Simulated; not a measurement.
# MnSn2 (I4/mcm): relaxation for a chemical potential

Wanted: MnSn2 (I4/mcm) at rest, in the settings of the defect cells.

Main program and level: unnamed code; plane-wave PAW DFT, r2SCAN; relaxation of a reference phase for chemical potentials; PAW set soft_1.

In doubt: warnings of the run leave room for a lower electronic state, so energies may not be the lowest and differences between runs may mislead.

### 1. Set-up

It takes space group I4/mcm (No. 140, tetragonal). Conventional cell: a = 6.622 Å, b = 6.622 Å, c = 5.423 Å, α = 90.00°, β = 90.00°, γ = 90.00°. Mn has 2 Mn at 2.71 Å and 8 Sn at 2.82 Å nearest. Nearest to Sn lie 4 Mn at 2.82 Å and 3 Sn at 3.07 to 3.16 Å. Farther neighbours are not listed.

### 2. Reference phase

Lattice and positions are set free, within the symmetry that the program keeps.

r2scan/input.yaml reads:

```yaml
crystal:
  lattice:
    - [-3.311199, 3.311199, 2.711264]
    - [3.311199, -3.311199, 2.711264]
    - [3.311199, 3.311199, -2.711264]
  atoms:
    - { symbol: Mn, position: [0.75, 0.75, 0.0], spin: 4.0 }
    - { symbol: Mn, position: [0.25, 0.25, 0.0], spin: 4.0 }
    - { symbol: Sn, position: [0.663738, 0.163738, 0.827476] }
    - { symbol: Sn, position: [0.336262, 0.836262, 0.172524] }
    - { symbol: Sn, position: [0.836262, 0.663738, 0.5] }
    - { symbol: Sn, position: [0.163738, 0.336262, 0.5] }
magnetization:
  spin_polarized: true
basis:
  ecutwfc: 500
  xc_grid: 2
hamiltonian:
  xc: r2scan
  pseudopotentials: { kind: paw, paw: { folder: soft_1 } }
kpoints:
  mp_grid: { grid: [9, 9, 9] }
scf:
  occupations: { method: fermi_dirac, width: 0.05 }
  max_iter: 150
output:
  forces: true
  stress: true
relax:
  f_tol: 0.01
  max_steps: 60
  cell: {}
checkpoint:
  write: "../r2scan.run"
  compress: false
  write_wavefunctions: false
  write_every: 100000
```

Started as:

```bash
> dft run input.yaml --threads 4 --pin off --max-ram 6594MiB --backend cpu --events-out ev --progress --plain --runs-dir out
```

Numbers of over 12 decimals in the logs are rounded to 6 here.

The program printed:

```text
[... repeated set-up lines and file paths are left out, and long positions are rounded to six places ...]
Engine: dft, aarch64-unknown-linux-gnu
Pseudopotentials: kind: paw
Pseudopotential: Mn, paw, valence charge 15, recommended cutoff 500 eV (meta_gga), soft_1/Mn.paw
Pseudopotential: Sn, paw, valence charge 14, recommended cutoff 500 eV (meta_gga), soft_1/Sn.paw
Functional definition: r2SCAN
  parameter k0 = 0.174
  parameter k1 = 0.065
  parameter a1 = 4.9479
  exchange = r2scan_x(k0 = k0, k1 = k1, a1 = a1)
  correlation = r2scan_c
Crystal: 6 atoms, lattice volume = 118.906 Å³
Basis set: ecut = 500 eV, 2953 PW (Γ), exchange–correlation on 80×80×80 points (8 copies of the dense FFT grid, shifted against one another)
Bands: 57, of which v1, the nominal top of the filled ones, is band 43 counted from 1 (42 counted from 0)
Symmetry: 16 space group operations
Space group: I4/mcm (ITA 140), of the structure as read, at distance tolerance 4.9e-5 Å
Magnetic group: BNS 140.541 (UNI 1201), of the structure as read, at distance tolerance 4.9e-5 Å
k-points: 75 of 729
Non-local potential: Mn, projectors of the file, l = 0: 3, l = 1: 2, l = 2: 3, l = 3: 1
Non-local potential: Sn, projectors of the file, l = 0: 2, l = 1: 2, l = 2: 2, l = 3: 1
PAW form: soft (Blöchl's): semilocal exchange-correlation on the pseudo side does not see the compensation charge
PAW frozen core: Mn, regenerated for the run's functional (the file was generated under x = pbe(κ = 0.804, μ = 0.219515), c = pbe(β = 0.066725))
PAW frozen core: Sn, regenerated for the run's functional (the file was generated under x = pbe(κ = 0.804, μ = 0.219515), c = pbe(β = 0.066725))
PAW one-centre angular grid: Mn, 590 points (default); XC on 160 Gauss nodes
PAW one-centre angular grid: Sn, 590 points (default); XC on 160 Gauss nodes
Initial density: superposition of atomic densities (chi_scale 0.1, normalization cell)
Starting moments: Σ|m| = 8 μB on 2 of 6 sites
Initial wavefunctions: pseudopotential atomic-orbital guess
Functional: x = r2scan, c = r2scan; τ floored in thin density (d = 2e-4 eV/Å³)
iter 1 solved again at ethr=2.10e-3 eV; its pass at ethr=3.10e-3 eV (dr2=1.81e0 eV) is discarded
SCF iter   1: F=—  HF=-31960.735452 eV  |F-HF|=—  |Δ(HF+E_count)|=         —  Δρ=1.83e-2 (↑1.20e-2 ↓1.83e-2)  dr2=1.84e0  dr2_τ=1.39e-2  dr2_m=5.41e-2  M=6.869 μB ∫|m|=7.894 μB  β_m=1.00  ethr=2.10e-3  ⟨swp⟩=2.4  Hψ=46884  notcnv=0
Mixer restart at iter 1: flushing history
preconditioner: auto → Kerker (q_TF=auto, 2.585 Å⁻¹)  [metal: Δε(μ)=0.007 eV  Ē_g=18.013 eV  σ=0.050 eV  W_gap=0.04  n_scr=34 (ndim 8)  ℏωp=28.5 eV  f_vac=0.000  D(μ)=3.77/eV (n_scr^D=18)]
spin=Collinear: Kerker preconditioning applied to the charge; magnetization (m = ρ↑ − ρ↓) channel mixes plain (no charge-response kernel on spin).
SCF iter   2: F=—  HF=-31961.589135 eV  |F-HF|=—  |Δ(HF+E_count)|=   8.54e-1  Δρ=1.42e-2 (↑1.26e-2 ↓1.42e-2)  dr2=1.74e0  dr2_τ=2.60e-3  dr2_m=5.22e-3  M=6.557 μB ∫|m|=8.024 μB  β_m=1.00  ethr=2.10e-3  ⟨swp⟩=2.5  Hψ=12859  notcnv=0  defer=585  κ⁻¹=1.0e0(r=1)
SCF iter   3: F=—  HF=-31962.187111 eV  |F-HF|=—  |Δ(HF+E_count)|=   5.98e-1  Δρ=1.34e-2 (↑8.78e-3 ↓1.34e-2)  dr2=1.43e0  dr2_τ=2.05e-3  dr2_m=1.15e-2  M=6.332 μB ∫|m|=7.967 μB  β_m=1.00  ethr=2.02e-3  ⟨swp⟩=2.0  Hψ=10857  notcnv=0  defer=696  κ⁻¹=3.7e-1(r=2)
SCF iter   4: F=—  HF=-31962.270593 eV  |F-HF|=—  |Δ(HF+E_count)|=   8.35e-2  Δρ=6.76e-3 (↑6.76e-3 ↓5.47e-3)  dr2=3.92e-1  dr2_τ=8.41e-4  dr2_m=4.65e-3  M=5.750 μB ∫|m|=7.618 μB  β_m=1.00  ethr=1.66e-3  ⟨swp⟩=3.0  Hψ=13087  notcnv=0  defer=694  κ⁻¹=3.0e-2(r=3)
SCF iter   5: F=—  HF=-31962.056908 eV  |F-HF|=—  |Δ(HF+E_count)|=   2.14e-1  Δρ=6.10e-3 (↑5.53e-3 ↓6.10e-3)  dr2=9.69e-2  dr2_τ=1.96e-3  dr2_m=3.25e-4  M=5.637 μB ∫|m|=7.402 μB  β_m=1.00  ethr=4.55e-4  ⟨swp⟩=2.3  Hψ=12693  notcnv=0  defer=656  κ⁻¹=1.1e-2(r=4)
SCF iter   6: F=—  HF=-31962.447252 eV  |F-HF|=—  |Δ(HF+E_count)|=         —  Δρ=5.65e-3 (↑5.65e-3 ↓1.32e-3)  dr2=3.28e-2  dr2_τ=2.41e-4  dr2_m=8.21e-3  M=5.619 μB ∫|m|=7.407 μB  β_m=1.00  ethr=1.13e-4  ⟨swp⟩=2.1  Hψ=16566  notcnv=0  defer=656
Mixer restart at iter 6: flushing history
SCF iter   7: F=—  HF=-31962.463306 eV  |F-HF|=—  |Δ(HF+E_count)|=   1.61e-2  Δρ=2.71e-3 (↑2.71e-3 ↓2.32e-3)  dr2=2.37e-2  dr2_τ=1.95e-4  dr2_m=7.70e-5  M=5.625 μB ∫|m|=7.393 μB  β_m=1.00  ethr=3.81e-5  ⟨swp⟩=1.8  Hψ=9706  notcnv=0  defer=656  κ⁻¹=1.0e0(r=1)
SCF iter   8: F=—  HF=-31962.478377 eV  |F-HF|=—  |Δ(HF+E_count)|=   1.51e-2  Δρ=1.96e-3 (↑1.30e-3 ↓1.96e-3)  dr2=1.13e-2  dr2_τ=9.73e-5  dr2_m=1.66e-4  M=5.639 μB ∫|m|=7.398 μB  β_m=1.00  ethr=2.76e-5  ⟨swp⟩=2.0  Hψ=10445  notcnv=0  defer=656  κ⁻¹=1.6e-1(r=2)
SCF iter   9: F=—  HF=-31962.484518 eV  |F-HF|=—  |Δ(HF+E_count)|=   6.14e-3  Δρ=5.35e-4 (↑5.35e-4 ↓5.31e-4)  dr2=1.31e-3  dr2_τ=6.70e-6  dr2_m=2.67e-5  M=5.669 μB ∫|m|=7.425 μB  β_m=1.00  ethr=1.31e-5  ⟨swp⟩=2.0  Hψ=16647  notcnv=0  defer=657  κ⁻¹=2.8e-3(r=3)
SCF iter  10: F=—  HF=-31962.484734 eV  |F-HF|=—  |Δ(HF+E_count)|=   2.16e-4  Δρ=4.58e-4 (↑3.26e-4 ↓4.58e-4)  dr2=3.27e-4  dr2_τ=7.42e-6  dr2_m=1.54e-5  M=5.675 μB ∫|m|=7.433 μB  β_m=1.00  ethr=1.52e-6  ⟨swp⟩=2.0  Hψ=12190  notcnv=0  defer=648  κ⁻¹=1.9e-3(r=4)
SCF iter  11: F=—  HF=-31962.485732 eV  |F-HF|=—  |Δ(HF+E_count)|=   9.97e-4  Δρ=1.90e-4 (↑1.40e-4 ↓1.90e-4)  dr2=8.98e-5  dr2_τ=8.83e-7  dr2_m=6.07e-6  M=5.667 μB ∫|m|=7.426 μB  β_m=1.00  ethr=3.80e-7  ⟨swp⟩=2.0  Hψ=15599  notcnv=0  defer=650  κ⁻¹=6.6e-4(r=5)
SCF iter  12: F=—  HF=-31962.485818 eV  |F-HF|=—  |Δ(HF+E_count)|=   8.63e-5  Δρ=1.43e-4 (↑1.21e-4 ↓1.43e-4)  dr2=9.22e-5  dr2_τ=4.20e-7  dr2_m=3.36e-7  M=5.664 μB ∫|m|=7.424 μB  β_m=1.00  ethr=1.04e-7  ⟨swp⟩=2.0  Hψ=15037  notcnv=0  defer=652  κ⁻¹=1.6e-4(r=6)
SCF iter  13: F=—  HF=-31962.485858 eV  |F-HF|=—  |Δ(HF+E_count)|=   3.97e-5  Δρ=8.18e-5 (↑8.18e-5 ↓4.28e-5)  dr2=1.10e-5  dr2_τ=9.31e-8  dr2_m=2.26e-6  M=5.661 μB ∫|m|=7.420 μB  β_m=1.00  ethr=1.04e-7  ⟨swp⟩=2.0  Hψ=15018  notcnv=0  defer=653  κ⁻¹=6.0e-5(r=7)
SCF iter  14: F=—  HF=-31962.485867 eV  |F-HF|=—  |Δ(HF+E_count)|=   9.50e-6  Δρ=1.92e-5 (↑1.27e-5 ↓1.92e-5)  dr2=6.70e-7  dr2_τ=6.31e-9  dr2_m=7.77e-8  M=5.661 μB ∫|m|=7.421 μB  β_m=1.00  ethr=1.28e-8  ⟨swp⟩=2.0  Hψ=15084  notcnv=0  defer=653  κ⁻¹=4.2e-6(r=8)
SCF iter  15: F=—  HF=-31962.485871 eV  |F-HF|=—  |Δ(HF+E_count)|=   4.07e-6  Δρ=9.34e-6 (↑8.86e-6 ↓9.34e-6)  dr2=2.18e-7  dr2_τ=2.60e-9  dr2_m=4.98e-9  M=5.662 μB ∫|m|=7.421 μB  β_m=1.00  ethr=7.79e-10  ⟨swp⟩=2.0  Hψ=15068  notcnv=0  defer=653  κ⁻¹=2.5e-6(r=8)
[...]
relax step   6: F+E_penalty+E_count = -31962.57301836 eV  Δ(F+E_penalty+E_count) = -2.467e-3 eV  max|allowed force component| = 9.593e-4 eV/Å  Δτ_max = 0.0000 Å  P = +0.048 GPa  Ω = 129.264 Å³  stress off target by 6.23e-2 GPa  SCF on the basis re-selected at this cell (its energy is not comparable with the rows above)  (14 SCF iters)
relax step   7: F+E_penalty+E_count = -31962.57301372 eV  Δ(F+E_penalty+E_count) = +4.641e-6 eV  max|allowed force component| = 1.037e-3 eV/Å  Δτ_max = 0.0008 Å  P = -0.006 GPa  Ω = 129.418 Å³  energy of the carried Pulay correction = -2.719e-5 eV  (11 SCF iters, dr2 threshold 9.70e-9 eV, accepted)
iter 1 solved again at ethr=5.73e-8 eV; its pass at ethr=3.10e-3 eV (dr2=4.93e-5 eV) is discarded
SCF iter   1: F=—  HF=-31962.573007 eV  |F-HF|=—  |Δ(HF+E_count)|=         —  Δρ=1.57e-5 (↑1.57e-5 ↓9.37e-6)  dr2=5.32e-7  dr2_τ=3.80e-9  dr2_m=2.88e-8  M=7.017 μB ∫|m|=8.460 μB  β_m=1.00  ethr=5.73e-8  ⟨swp⟩=3.9  Hψ=60154  notcnv=0
SCF iter   2: F=—  HF=-31962.573039 eV  |F-HF|=—  |Δ(HF+E_count)|=   3.20e-5  Δρ=1.39e-5 (↑1.39e-5 ↓3.16e-6)  dr2=1.43e-7  dr2_τ=5.48e-9  dr2_m=5.83e-8  M=7.017 μB ∫|m|=8.460 μB  β_m=1.00  ethr=6.18e-10  ⟨swp⟩=3.1  Hψ=16016  notcnv=0  κ⁻¹=1.0e0(r=1)
SCF iter   3: F=—  HF=-31962.573039 eV  |F-HF|=—  |Δ(HF+E_count)|=   1.56e-7  Δρ=5.82e-6 (↑5.82e-6 ↓3.55e-6)  dr2=5.40e-8  dr2_τ=1.46e-9  dr2_m=3.07e-9  M=7.017 μB ∫|m|=8.460 μB  β_m=1.00  ethr=1.66e-10  ⟨swp⟩=2.0  Hψ=12225  notcnv=0  κ⁻¹=1.6e-2(r=2)
SCF iter   4: F=—  HF=-31962.573039 eV  |F-HF|=—  |Δ(HF+E_count)|=   1.16e-7  Δρ=3.70e-6 (↑3.70e-6 ↓2.75e-6)  dr2=2.53e-8  dr2_τ=8.39e-10  dr2_m=7.96e-10  M=7.017 μB ∫|m|=8.460 μB  β_m=1.00  ethr=6.28e-11  ⟨swp⟩=1.9  Hψ=9115  notcnv=0  κ⁻¹=3.6e-4(r=3)
SCF iter   5: F=—  HF=-31962.573040 eV  |F-HF|=—  |Δ(HF+E_count)|=   1.35e-7  Δρ=1.95e-6 (↑1.95e-6 ↓1.38e-6)  dr2=6.30e-9  dr2_τ=2.99e-10  dr2_m=2.73e-10  M=7.017 μB ∫|m|=8.460 μB  β_m=1.00  ethr=2.94e-11  ⟨swp⟩=2.0  Hψ=12373  notcnv=0  κ⁻¹=1.7e-5(r=4)
SCF iter   6: F=—  HF=-31962.573040 eV  |F-HF|=—  |Δ(HF+E_count)|=   6.66e-8  Δρ=9.91e-7 (↑9.91e-7 ↓7.40e-7)  dr2=1.86e-9  dr2_τ=8.10e-11  dr2_m=6.81e-11  M=7.017 μB ∫|m|=8.460 μB  β_m=1.00  ethr=7.32e-12  ⟨swp⟩=1.7  Hψ=9259  notcnv=0  κ⁻¹=6.4e-6(r=5)
SCF iter   7: F=—  HF=-31962.573040 eV  |F-HF|=—  |Δ(HF+E_count)|=   2.40e-8  Δρ=1.55e-7 (↑1.55e-7 ↓9.06e-8)  dr2=3.37e-11  dr2_τ=9.80e-13  dr2_m=5.02e-12  M=7.017 μB ∫|m|=8.460 μB  β_m=1.00  ethr=2.16e-12  ⟨swp⟩=2.0  Hψ=12928  notcnv=0  κ⁻¹=2.7e-6(r=6)
SCF iter   8: F=—  HF=-31962.573040 eV  |F-HF|=—  |Δ(HF+E_count)|=  9.46e-11  Δρ=7.44e-8 (↑7.44e-8 ↓7.11e-8)  dr2=2.80e-11  dr2_τ=1.92e-13  dr2_m=2.28e-13  M=7.017 μB ∫|m|=8.460 μB  β_m=1.00  ethr=1.00e-12  ⟨swp⟩=1.0  Hψ=8550  notcnv=0  κ⁻¹=4.5e-7(r=7)
SCF iter   9: F=—  HF=-31962.573040 eV  |F-HF|=—  |Δ(HF+E_count)|=  2.07e-10  Δρ=1.46e-7 (↑1.16e-7 ↓1.46e-7)  dr2=1.16e-10  dr2_τ=2.12e-13  dr2_m=1.02e-12  M=7.017 μB ∫|m|=8.460 μB  β_m=1.00  ethr=1.00e-12  ⟨swp⟩=1.0  Hψ=8550  notcnv=0  κ⁻¹=1.7e-7(r=8)
SCF iter  10: F=—  HF=-31962.573040 eV  |F-HF|=—  |Δ(HF+E_count)|=  3.64e-12  Δρ=1.27e-7 (↑1.15e-7 ↓1.27e-7)  dr2=9.62e-11  dr2_τ=2.64e-13  dr2_m=8.48e-13  M=7.017 μB ∫|m|=8.460 μB  β_m=1.00  ethr=1.00e-12  ⟨swp⟩=1.0  Hψ=8550  notcnv=0  κ⁻¹=2.8e-6(r=8)
SCF iter  11: F=—  HF=-31962.573040 eV  |F-HF|=—  |Δ(HF+E_count)|=  1.20e-10  Δρ=5.11e-8 (↑2.53e-8 ↓5.11e-8)  dr2=6.55e-12  dr2_τ=6.57e-14  dr2_m=8.04e-13  M=7.017 μB ∫|m|=8.460 μB  β_m=1.00  ethr=1.00e-12  ⟨swp⟩=1.5  Hψ=9419  notcnv=0  κ⁻¹=1.1e-6(r=8)
SCF iter  12: F=-31962.573040 eV  HF=-31962.573040 eV  |F-HF|=7.28e-12  |Δ(HF+E_count)|=  1.46e-11  Δρ=3.94e-8 (↑1.64e-8 ↓3.94e-8)  dr2=5.11e-12  dr2_τ=3.43e-14  dr2_m=2.91e-13  M=7.017 μB ∫|m|=8.460 μB  ethr=1.00e-12  ⟨swp⟩=3.0  Hψ=25526  notcnv=0
SCF 8 converged in 12 iterations: F = -31962.573040 eV  dr2 = 5.11e-12
relax step   8: F+E_penalty+E_count = -31962.57303962 eV  Δ(F+E_penalty+E_count) = -2.590e-5 eV  max|allowed force component| = 1.033e-3 eV/Å  Δτ_max = 0.0000 Å  P = -0.006 GPa  Ω = 129.418 Å³  stress off target by 5.99e-3 GPa  SCF on the basis re-selected at this cell (its energy is not comparable with the rows above)  (12 SCF iters)
basis re-selected at this cell: Δ(F+E_penalty+E_count) = -2.590e-5 eV, ΔP = +0.000 GPa vs the last step (what re-selecting the basis moved, of the pressure what is left beyond the Pulay correction that the steps carried, after the strain that the cell walked [...]
WARN: an SCF from antiferromagnetic starting moments (-4.00, 4.00, 0.00, 0.00, 0.00, 0.00 Bohr magnetons, atom by atom) was not made, by what the run has read of turns of its moments that order reads lower: the deck asks for what bars it, or types moments [...]
SCF converged after 12 iterations
Stability not checked: this state was not tested for a lower state beside it, because the mixer in use, unlike msr1, does not test its closes by its own steps (another_mixer; see scf.mixing.algorithm and scf.lower_state_search)
Magnetization: 7.0167 μB (46.5084 up, 39.4916 down)
Absolute magnetization: 8.4775 μB (∫|ρ↑−ρ↓|, with the PAW one-centre terms)
Spin contamination: 0.7737 ħ² per cell (⟨S²⟩ above its minimum at these occupations)
Per-site moments (μB) at R_I (Å): [(3.743893, 1.155670), (3.743893, 1.155670), (-0.078378, 1.196970), [... 3 left out ...]
Free energy (F): -31962.573040 eV
Harris-Foulkes:  -31962.573040 eV  (|F-HF|=7.28e-12)
Internal energy: -31962.543400 eV  (E = F + TS)
E sigma→0 (E₀):  -31962.558220 eV
Entropy (-TS):   -0.029640 eV (-4.940 meV/atom)
Fermi energy:    12.716154 eV
--- Per-component energies (eV) ---
  E_band       = -840.794456
  E_kinetic    = 1299.942428
  E_local      = -8646.519236  (includes V_loc(G=0)·N_el)
  E_nonlocal   = 1512.461084
  E_hartree    = 3838.470020
  E_xc         = -665.643678
  E_vxc        = -643.605697  (∫ρ·V_xc dr)
  E_paw        = -20265.743742  (= ΣΔE_a)
  E_vpaw       = -2084.391053  (= ΣTr[D̂ρ^β])
  E_aug_tail   = 0.000522  (compensation charges beyond the density's cutoff)
  E_vtau       = 44.377616  (kinetic-family band-sum trace: ∫τ·v_τ [+ j·A + Jᵃ·Aᵃ] dr)
  E_ewald      = -9037.885998
  E_core_change = 2.375200  (= ΣΔE_core)
  E_smearing   = -0.029640  (= −TS)
  E_closure    = 0.000000  (closes the sum)
  Σ components = -31962.573040   (vs F -31962.573040, Δ=0.00e0)
--- Forces (eV/Å), atoms counted from 1 ---
  atom   1  Mn     0.00000000     0.00000000     0.00000000
  atom   2  Mn     0.00000000    -0.00000000    -0.00000000
  atom   3  Sn    -0.00103328    -0.00103328     0.00000000
  atom   4  Sn     0.00103328     0.00103328    -0.00000000
  atom   5  Sn    -0.00103328     0.00103328    -0.00000000
  atom   6  Sn     0.00103328    -0.00103328     0.00000000
  max |Σ_I F_I| component: 9.97e-18 eV/Å
--- Stress (GPa, compression-positive) ---
       -0.005295       0.000000       0.000000
        0.000000      -0.005295      -0.000000
        0.000000      -0.000000      -0.005993
  P = ⅓ Tr σ = -0.0055 GPa (-0.055 kbar)
--- Relaxed structure (6 steps of the walk, 6 accepted, 2 SCFs on fresh bases) ---
  F+E_penalty+E_count = -31962.57303962 eV   max|allowed force component| = 1.033e-3 eV/Å   (the final SCF, on the basis selected at the relaxed cell)
  cell:  # Å, volume = 129.4176 Å³
    - [-3.398300, 3.398300, 2.801624]
    - [3.398300, -3.398300, 2.801624]
    - [3.398300, 3.398300, -2.801624]
  atoms:
    - { symbol: Mn, position: [0.75, 0.75, -8.704311565661365e-19] }
    - { symbol: Mn, position: [0.250000, 0.250000, -8.70431156566136e-19] }
    - { symbol: Sn, position: [0.663979, 0.163979, 0.827959] }
    - { symbol: Sn, position: [0.336021, 0.836021, 0.172041] }
    - { symbol: Sn, position: [0.836021, 0.663979, 0.5] }
    - { symbol: Sn, position: [0.163979, 0.336021, 0.5] }
```

Run time: 4.9 min. Hardware: 4 threads of Arm Neoverse V2, shared host; peak memory 1.3 GiB; 19 min of CPU time.

Step by step:

```tsv
step	energy less that of the first step (eV)	largest force component (eV/Å)	pressure (GPa)	volume (Å³)
1	0.0000	0.0310	2.66	118.91
2	-0.0531	0.1192	0.70	126.52
3	-0.0796	0.0574	0.15	128.97
4	-0.0844	0.0092	-0.13	129.71
5	-0.0847	0.0009	0.03	129.26
6	-0.0871	0.0010	0.05	129.26
7	-0.0871	0.0010	-0.01	129.42
8*	-0.0872	0.0010	-0.01	129.42
```

Relaxation steps marked * repeat the geometry before them on a plane-wave basis chosen anew for their cell, so energy and pressure can jump there. The log counts 2 steps on a newly chosen plane-wave basis, not all of them marked here; energy and pressure can jump at such steps.

The run keeps the 16 symmetry operations that it works with, so distortions that break them were not tested.

```tsv
conventional cell, symmetrised	before	after	change
a (Å)	6.622	6.797	+2.6 %
b (Å)	6.622	6.797	+2.6 %
c (Å)	5.423	5.603	+3.3 %
volume (Å³/atom)	19.82	21.57	+8.8 %
```

Final coordinates:

```
Mn Sn
1.0
    -3.39830    3.39830    2.80162
     3.39830   -3.39830    2.80162
     3.39830    3.39830   -2.80162
Mn Sn
2 4
Direct
  0.75000 0.75000 0.00000
  0.25000 0.25000 0.00000
  0.66398 0.16398 0.82796
  0.33602 0.83602 0.17204
  0.83602 0.66398 0.50000
  0.16398 0.33602 0.50000
```

This step gave:

```yaml
total_moment: 7.017 μB
integral_of_the_absolute_spin_density: 8.478 μB
site_moments: 3.744, 3.744, -0.07838, -0.07838, -0.07838, -0.07838 μB
spin_contamination: 0.7737
energy_per_atom_on_the_program_s_zero: -5327.0930 eV
```

Site moment by atom:

```tsv
atom	site moment (μB)
Mn1	3.74
Mn2	3.74
Sn3	-0.08
Sn4	-0.08
Sn5	-0.08
Sn6	-0.08
```

The relaxation ends with a largest force component of 0.0010 eV/Å and a pressure of -0.01 GPa.

### 3. Summary of results

```
formation energy from Mn (gamma-Mn, layered antiferromagnet) and Sn (alpha-Sn (diamond)) : 0.026 eV/atom
volume per atom, start and end                                                           : 19.82 and 21.57 Å³
cell vectors at the end, lengths                                                         : 5.563, 5.563, 5.563 Å
total moment per atom                                                                    : 1.17 μB
```

The cell grew by 8.8 % in volume. The energy per atom is on the program's own zero and has a meaning only in differences between runs alike. One magnetic start was tried, so a lower magnetic order may exist. The volume grew by 9 %, more than a sound relaxation gives for such a solid, so this energy is no safe reference.

[Logs are printed without paths, hosts, clocks, repeated set-up lines and the standing remarks that a program may print on its own settings, such as how far it seeks lower states.]

[Elemental Th, Pa, Ac and Ra were run at their measured lattice, without relaxation.]

[Hosts, paths, dates, database ids (printed as entryN), source tags and the programs' standing remarks are cut or masked in the printed files.]
